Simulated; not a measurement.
# Charge state +1 of V_O in SiO2 (P3_121), part 2 of 2

Aim: the structure, spin and electronic states of V_O in SiO2 (P3_121) with charge +1. The model is a cell of 72 host atoms with 1 O taken out.

Plane-wave PAW DFT, r2SCAN; relaxation and single points of a defect supercell at fixed charge in a uniform background.

So far: Set-up; Geometry, r2SCAN.

## Step 3: Single point

Level of this step: plane-wave PAW DFT, r2SCAN; single point of a charged defect supercell on the structure relaxed with r2SCAN; PAW set soft_1.

The relaxed structure is kept and the sampling changed to a 2×2×2 shifted mesh. This run also reports how far each state near the gap is spread, and the spin density at the nuclei.

The sampling is now a 2×2×2 shifted mesh.

qp1_M1.point/input.yaml reads:

```yaml
crystal:
  checkpoint: "../qp1_M1.relax.run"
  host: checkpoint
total_charge: 1
basis:
  ecutwfc: 500
  xc_grid: 2
hamiltonian:
  xc: r2scan
  pseudopotentials: { kind: paw, paw: { folder: soft_1 } }
kpoints:
  mp_grid: { grid: [2, 2, 2], shift: [0.5, 0.5, 0.5] }
magnetization:
  spin_polarized: true
  initial_magnetization: 1
  spin_locking: { lock_magnetization: hard }
scf:
  occupations: { method: fermi_dirac, width: 0.01 }
  max_iter: 100
output:
  forces: true
  eigenvalues: true
  charged_corrections:
    epsilon: [2.49, 2.49, 2.52]
    static_epsilon: [4.64, 4.64, 4.86]
    defect_position: [0.293394, 0.427913, 0.558959]
  eigenstates: { localisation: true }
  populations: true
  efg: {}
  band_densities: [{ bands: [v1, v1] }, { bands: [c1, c1] }]
  write_density: true
  write_potential: true
  volumetric_format: npy
checkpoint:
  read: "../qp1_M1.relax.run"
  write: "../qp1_M1.point.run"
  compress: false
  write_wavefunctions: false
  write_every: 100000
```

Command:

```console
$ dft run input.yaml --threads 4 --pin off --max-ram 15073MiB --backend cpu --events-out ev --progress --plain --runs-dir out
```

Numbers of over 12 decimals in the logs are rounded to 6 here.

Output:

```text
[...]
crystal.checkpoint: the structure is that of <dir>, a `relax` run, at its step 9: its result, under r2scan at a charge of 1 e; 71 atoms read, 0 with a starting moment; crystal.structure_sha256 for this input is
[...]
Crystal: 71 atoms, lattice volume = 868.512 Å³
Basis set: ecut = 500 eV, 22125 PW (Γ), exchange–correlation on 144×144×160 points (8 copies of the dense FFT grid, shifted against one another)
Bands: 260, of which v1, the nominal top of the filled ones, is band 189 counted from 1 (188 counted from 0)
Symmetry: 1 space group operations
[...]
k-points: 4 of 8 (time reversal used)
[...]
Stability of the state it starts from, as read at its close in the collinear treatment: not read, because the mixer in use, unlike msr1, does not test its closes by its own steps (another_mixer); its run was given moments
Starting moments: Σ|m| = 1 μB on 71 of 71 sites; this step starts from the density that it was given
[...]
SCF iter   5: F=-42154.130157 eV  HF=-42154.130157 eV  |F-HF|=4.31e-9  |Δ(HF+E_count)|=   4.97e-8  Δρ=1.26e-6 (↑1.25e-6 ↓1.26e-6)  dr2=4.94e-8  dr2_τ=4.43e-10  dr2_m=4.50e-10  M=1.000 μB ∫|m|=1.071 μB  ethr=2.65e-11  ⟨swp⟩=12.1  Hψ=14511  notcnv=0
SCF 1 converged in 5 iterations: F = -42154.130157 eV  dr2 = 4.94e-8
[...]
this state was not tested for a lower state beside it, because the mixer in use, unlike msr1, does not test its closes by its own steps (another_mixer; see scf.mixing.algorithm and scf.lower_state_search)
SCF converged after 5 iterations
Magnetization: 1.0000 μB (189.0000 up, 188.0000 down)
Absolute magnetization: 1.0753 μB (∫|ρ↑−ρ↓|, with the PAW one-centre terms)
[...]
Per-site moments (μB) at R_I (Å): [(-3.3775915761195405e-6, 0.663230), (5.785440786248701e-5, 0.661189), (1.5753438288167542e-5, 0.663845), [... 68 left out ...]
Free energy (F): -42154.130157 eV
[...]
Internal energy: -42154.130157 eV  (E = F + TS)
E sigma→0 (E₀):  -42154.130157 eV
Fermi energy:    4.035652 (↑ 5.696692, ↓ 3.760001) eV
[...]
--- Forces (eV/Å), atoms counted from 1 ---
  atom   1  Si    -0.00143527    -0.00222605    -0.00150527
  atom   2  Si    -0.00358320    -0.00310226    -0.00453056
  [... 1 atom left out ...]
  atom   4  O      0.00538148    -0.00020173     0.00991531
  [... 4 atoms left out ...]
  atom   9  O     -0.00154351    -0.00054894    -0.00111334
  atom  10  Si    -0.00140475    -0.00715095     0.00068017
  [... 3 atoms left out ...]
  atom  14  O      0.00176275     0.00459278     0.00092478
  atom  15  O     -0.00653445     0.00753830    -0.00997974
  [... 9 atoms left out ...]
  atom  25  O      0.00232014     0.00206676    -0.00266338
  [... 3 atoms left out ...]
  atom  29  Si     0.00056014    -0.00219129     0.00049811
  [... 3 atoms left out ...]
  atom  33  O     -0.00137679     0.00100760    -0.00603579
  atom  34  O      0.00209960     0.00197016    -0.00202164
  [... 9 atoms left out ...]
  atom  44  O      0.00132312    -0.00011344     0.00013793
  [... 27 atoms left out ...]
  max |Σ_I F_I| component: 7.24e-4 eV/Å
--- PAW observables at the nuclei: V_zz in 10²¹ V/m², potentials from the cell's mean, atoms counted from 1 ---
  [... 6 lines on atoms farther from the defect left out ...]
  atom   4  O  V_zz =    +9.174471   η = 0.5013   by run symmetry: allowed
            electrostatic potential = -619.032020 V   contact ρ = 2152.511306 e/Å³   contact ρ_s (e/Å³): all electrons +0.257895, valence +0.359396
  [... 8 lines on atoms farther from the defect left out ...]
  atom   9  O  V_zz =    +9.495461   η = 0.3916   by run symmetry: allowed
[...]
atom  10  Si V_zz =    +5.891683   η = 0.0983   by run symmetry: allowed
[...]
atom  14  O  V_zz =    +8.747459   η = 0.0298   by run symmetry: allowed
[...]
atom  15  O  V_zz =    +9.328197   η = 0.2189   by run symmetry: allowed
[...]
atom  25  O  V_zz =    +8.583319   η = 0.3158   by run symmetry: allowed
[...]
atom  29  Si V_zz =    +6.442336   η = 0.2240   by run symmetry: allowed
[...]
atom  33  O  V_zz =    +9.569351   η = 0.3858   by run symmetry: allowed
[...]
atom  34  O  V_zz =    +9.281695   η = 0.1277   by run symmetry: allowed
[...]
atom  44  O  V_zz =    +8.539649   η = 0.2896   by run symmetry: allowed
[...]
F Makov-Payne    = n/a  (the rows are of the electrons' constant alone; dft place-levels tells what screens the charge)
[...]
--- Band table (eV; the first three rows and the last of 8) ---
[...]
[... further k-points left out ...]
--- Löwdin populations: 71 sites ---
  site symbol       q [e]    m [muB]
     0     Si      2.1975    -0.0000
     1     Si      2.1890     0.0004
  [... 1 atom left out ...]
     3      O      6.7506     0.0604
  [... 4 atoms left out ...]
     8      O      6.7594     0.0261
     9     Si      2.4089     0.3358
  [... 3 atoms left out ...]
    13      O      6.7480     0.0612
    14      O      6.7553     0.0479
  [... 9 atoms left out ...]
    24      O      6.7904     0.0013
  [... 3 atoms left out ...]
    28     Si      2.3844     0.2704
  [... 3 atoms left out ...]
    32      O      6.7524     0.0485
    33      O      6.7501     0.0361
  [... 9 atoms left out ...]
    43      O      6.7861    -0.0000
  [... 27 atoms left out ...]
  spilling = 0.013806 (of n_electrons = 377.000000)
--- Band densities, each state counted as filled ---
  window                                       electrons  max residual (eV)  cut levels
  bands: [v1, v1]                    1.000000 + 1.000000             2.4e-4           0
  bands: [c1, c1]                    1.000000 + 1.000000             2.2e-4           0
```

Wall time 3.2 min (4 threads of Arm Neoverse V2, shared host); peak memory 5.8 GiB.

The column dr2 measures how far the density is from self-consistency, as an energy; F and HF (Harris–Foulkes) agree once it is small.

Under r2SCAN at a 2×2×2 shifted mesh the largest force component on this structure is 0.01 eV/Å.

From eigenstates.tsv, first k-point; energies on the run's zero. The participation number counts the atoms that a state is spread over, of 71; bands count from 0.

| spin | band | energy (eV) | occupation | participation | largest share on | share |
| --- | --- | --- | --- | --- | --- | --- |
| down | 182 | 2.218 | 1.00 | 28.4 | O71 | 0.07 |
| down | 183 | 2.278 | 1.00 | 33.2 | O67 | 0.06 |
| down | 184 | 2.297 | 1.00 | 29.1 | O22 | 0.07 |
| down | 185 | 2.345 | 1.00 | 32.2 | O24 | 0.07 |
| down | 186 | 2.363 | 1.00 | 33.5 | O69 | 0.05 |
| down | 187 | 2.385 | 1.00 | 24.7 | O61 | 0.08 |
| down | 188 | 5.132 | 0.00 | 5.1 | Si10 | 0.31 |
| down | 189 | 9.529 | 0.00 | 8.5 | Si10 | 0.23 |
| down | 190 | 10.121 | 0.00 | 49.6 | Si10 | 0.06 |
| down | 191 | 10.572 | 0.00 | 37.8 | Si29 | 0.07 |
| down | 192 | 10.717 | 0.00 | 37.7 | Si29 | 0.08 |
| up | 183 | 2.273 | 1.00 | 33.5 | O67 | 0.06 |
| up | 184 | 2.294 | 1.00 | 29.3 | O22 | 0.07 |
| up | 185 | 2.341 | 1.00 | 32.1 | O24 | 0.08 |
| up | 186 | 2.359 | 1.00 | 32.9 | O17 | 0.06 |
| up | 187 | 2.380 | 1.00 | 24.4 | O61 | 0.09 |
| up | 188 | 2.948 | 1.00 | 7.2 | Si10 | 0.25 |
| up | 189 | 8.463 | 0.00 | 4.9 | Si29 | 0.32 |
| up | 190 | 9.973 | 0.00 | 48.2 | Si10 | 0.06 |
| up | 191 | 10.343 | 0.00 | 20.8 | Si29 | 0.12 |
| up | 192 | 10.461 | 0.00 | 20.9 | Si10 | 0.13 |
| up | 193 | 10.824 | 0.00 | 42.0 | Si29 | 0.06 |

Under r2SCAN at the first k-point of a 2×2×2 shifted mesh, the highest filled state is spin up, spread over 7 of 71 atoms, and the lowest empty one, 2.18 eV above it, is spin down, spread over 5 of 71 atoms.

Valence electrons by atom (Löwdin), nearest atoms first, with the excess over far atoms of the same element, which can also hold differences between inequivalent host sites (the log counts sites from 0):

| atom | distance from the centre (Å) | electrons | excess |
| --- | --- | --- | --- |
| Si29 | 1.57 | 2.384 | 0.188 |
| Si10 | 1.61 | 2.409 | 0.213 |
| O33 | 2.33 | 6.752 | -0.032 |
| O9 | 2.50 | 6.759 | -0.025 |
| O4 | 2.50 | 6.751 | -0.034 |
| O34 | 2.52 | 6.750 | -0.034 |
| O14 | 2.56 | 6.748 | -0.037 |
| O15 | 2.60 | 6.755 | -0.029 |

The largest moments in the atoms' spheres: O14 0.05, O4 0.05, O15 0.04, O33 0.04, Si10 0.03, O34 0.03 μB.

Isotropic hyperfine couplings from the contact spin densities (Fermi contact term with core polarisation, no dipolar part), the largest:

| atom | isotope | distance from the centre (Å) | contact spin density (e/Å³) | A (MHz) |
| --- | --- | --- | --- | --- |
| Si10 | 29Si | 1.61 | 2.52 | -331.4 |
| Si29 | 29Si | 1.57 | 1.83 | -240.4 |
| O15 | 17O | 2.60 | 0.625 | -56.1 |
| O9 | 17O | 2.50 | 0.446 | -40.1 |
| O14 | 17O | 2.56 | 0.431 | -38.7 |
| O34 | 17O | 2.52 | 0.384 | -34.5 |
| O33 | 17O | 2.33 | 0.310 | -27.8 |
| O4 | 17O | 2.50 | 0.258 | -23.2 |
| Si12 | 29Si | 4.14 | 0.109 | -14.4 |
| Si37 | 29Si | 4.10 | 0.0852 | -11.2 |

Spin density in the bc plane at fractional x = 0.293, through the centre, with atoms of Si and O within 0.45 Å of it.

Ten even steps from '0' (0.00 e/Å³) to '9' (0.20 e/Å³), each cell a mean:
```
000000000000000000000000000
000000000000000000000000000
000000000000000000000000000
000000000000000000000000000
000000000000000000000000000
000000000000000000000000000
000000000000000000000000000
000000000012210000000000000
000000001246741000000000000
000000003678752000000000000
000000015997531000000000000
000000003774210000000000000
000000000221100000000000000
000000000000000000000000000
000000000000000000000000000
000000000000000000000000000
000000000000000000000000000
000000000000000000000000000
000000000000000000000000000
000000000000000000000000000
000000000000000000000000000
000000000000000000000000000
000000000000000000000000000
000000000000000000000000000
```
Columns run along b (9.7 Å), rows up along c (10.7 Å). Atoms in or near the plane, at fractional coordinates: Si at (0.27, 0.00), O at (0.44, 0.05), Si at (0.26, 0.50), Si at (0.77, 0.00), O at (0.94, 0.06), Si at (0.77, 0.49), O at (0.92, 0.56).

Valence density in the bc plane at fractional x = 0.293, through the centre, with atoms of Si and O within 0.45 Å of it. It is the smooth field of the valence electrons, not physical close to the nuclei.

Ten steps, logarithmic in the rise over the least value, from '_' (0.0 e/Å³) to '@' (7.3 e/Å³), each cell a mean:
```
::____..::------::--======--..____..::----::::--====--
________..::------::......________..::------::::......
............::::::..______....____....::::::::..____..
====--::..........______..----::....__........____..--
**##++--..____________..--++**++--..____________..::==
####++--..____________::==******--..____________..::++
++++==--::..__________::==++**++--::..__________..::==
------------::..____..::------------::..______..::----
------==++++==::....::::--------==++==--::..::==++**++
++----==++++==--::::::::::::----++****++--::==**%%@@##
==::::::======--------::::..::::==++++++----++##@@@@%%
--......::----::::--::::..____..::--==--::::==**####**
..______::--------::::..__________..::--::::::------::
________..::------::..____________..::------::::....__
..::........::::::....____............::::::::..____..
==++==::..........______::--====::............____..::
####**==::____________..--++****==::..____________::==
####**==::____________..--**##**==::..____________::==
++**++--::..__________..--==++++==::....__________::--
------------::..____..::----------------::..__....::--
==----==++++==::..::--++++==------==++++--::..--==++++
++----==++++==----==**%%%%**==----==++++==----++##%%##
**--::::--====----++##@@@@##==::::--======--==**@@@@@@
==::....::----::::==**%%%%**--....::----::::--++##%%##
```
Columns run along b (9.7 Å), rows up along c (10.7 Å). Atoms in or near the plane, at fractional coordinates: Si at (0.27, 0.00), O at (0.44, 0.05), Si at (0.26, 0.50), Si at (0.77, 0.00), O at (0.94, 0.06), Si at (0.77, 0.49), O at (0.92, 0.56).

Electrostatic potential energy in the bc plane at fractional x = 0.293, through the centre, with atoms of Si and O within 0.45 Å of it. With pseudopotentials it is smooth inside the atoms' cores, unlike the true potential.

Ten even steps from '0' (-32 eV) to '9' (10 eV), each cell a mean:
```
999986110278999999730104899
999998644689999999874357899
999999888899999999998889999
999999999999999999999999999
447999999999976899999999998
336899999999853689999999997
226899999998632478999999975
003789999987400168999999862
115778898987510267899999753
667877766788765775687785102
889986201478888887652132001
999984031168999998621303337
999985100378999998621204899
999987545789999999853247899
999999888999999999988789999
989999999999999999999999999
425999999999974589999999999
325899999999863489999999998
335899999998742378999999986
002789999998510048999999974
114788999997620157789999874
567887767851135678777777301
689987311410028899852123000
999985032141269999721303314
```
Columns run along b (9.7 Å; values clipped at the 3rd and 97th percentile), rows up along c (10.7 Å). Atoms in or near the plane, at fractional coordinates: Si at (0.27, 0.00), O at (0.44, 0.05), Si at (0.26, 0.50), Si at (0.77, 0.00), O at (0.94, 0.06), Si at (0.77, 0.49), O at (0.92, 0.56).

From the caveats of place-levels on the r2SCAN run of this state at a 2×2×2 shifted mesh, each cut to its opening words:

- charge +1 (1 μB): its displacements don't fall off away from the defect: farther atoms stand 0.037 Å off the host's places
- charge +1 (1 μB): flagged: stability check not made

## Step 4: Results

```yaml
charge: +1
total_moment: 1.00 μB, locked in the input
energy_gained_in_the_first_finished_relaxation_of_this_state_as_set_up: 4.35 eV, from the randomly displaced start
largest_displacement_from_the_ideal_sites: 0.31 Å
atoms_nearest_to_the_centre: Si 1.57, Si 1.61, O 2.33, O 2.50, O 2.50, O 2.52, O 2.56 Å
highest_filled_state_at_the_first_k_point: spin up, spread over 7 of 71 atoms
lowest_empty_state_at_the_first_k_point: 2.18 eV above it, spin down, spread over 5 of 71 atoms
largest_contact_hyperfine_coupling: -331 MHz (29Si, Si10)
```

What this shows: At charge +1 the cell relaxes by 4.35 eV from its start (a figure that depends in part on that start) in its first finished relaxation; after the last one (r2SCAN) atoms stand up to 0.31 Å from the ideal sites; at the first k-point the highest filled state is spread over 7 of 71 atoms and the lowest empty one lies 2.18 eV above it. place-levels (r2SCAN) holds charge +1 at 1 μB, and puts (+2/+1) at 2.70 eV (no change of the lowest state) and (+1/0) at 0.77 eV (no change of the lowest state) above the valence top, with a gap of 6.76 eV. The energy fell by 4.349 eV from the randomly displaced start; against the sites as typed, O33 ends farthest off, by 0.31 Å, once the mean shift is taken out. Against a neutral run at the same places, place-levels reads the difference in charge as narrow (0.94 Å where it is widest against the cell, wide from 1.45 Å); the carrier so read can be that of either run. Limits: r2SCAN makes the gap too small and tends to spread out bound carriers.

[Logs are printed without paths, hosts, clocks, repeated set-up lines and the standing remarks that a program may print on its own settings, such as how far it seeks lower states.]

[Hosts, paths, dates, database ids (printed as entryN), source tags and the programs' standing remarks are cut or masked in the printed files.]

[A defect's name tells the site on which it was built; relaxed atoms can leave that site.]

[For some hosts the program warned that the k-mesh of the response run may be too coarse for force constants and the static dielectric constant; such warnings are not shown here.]
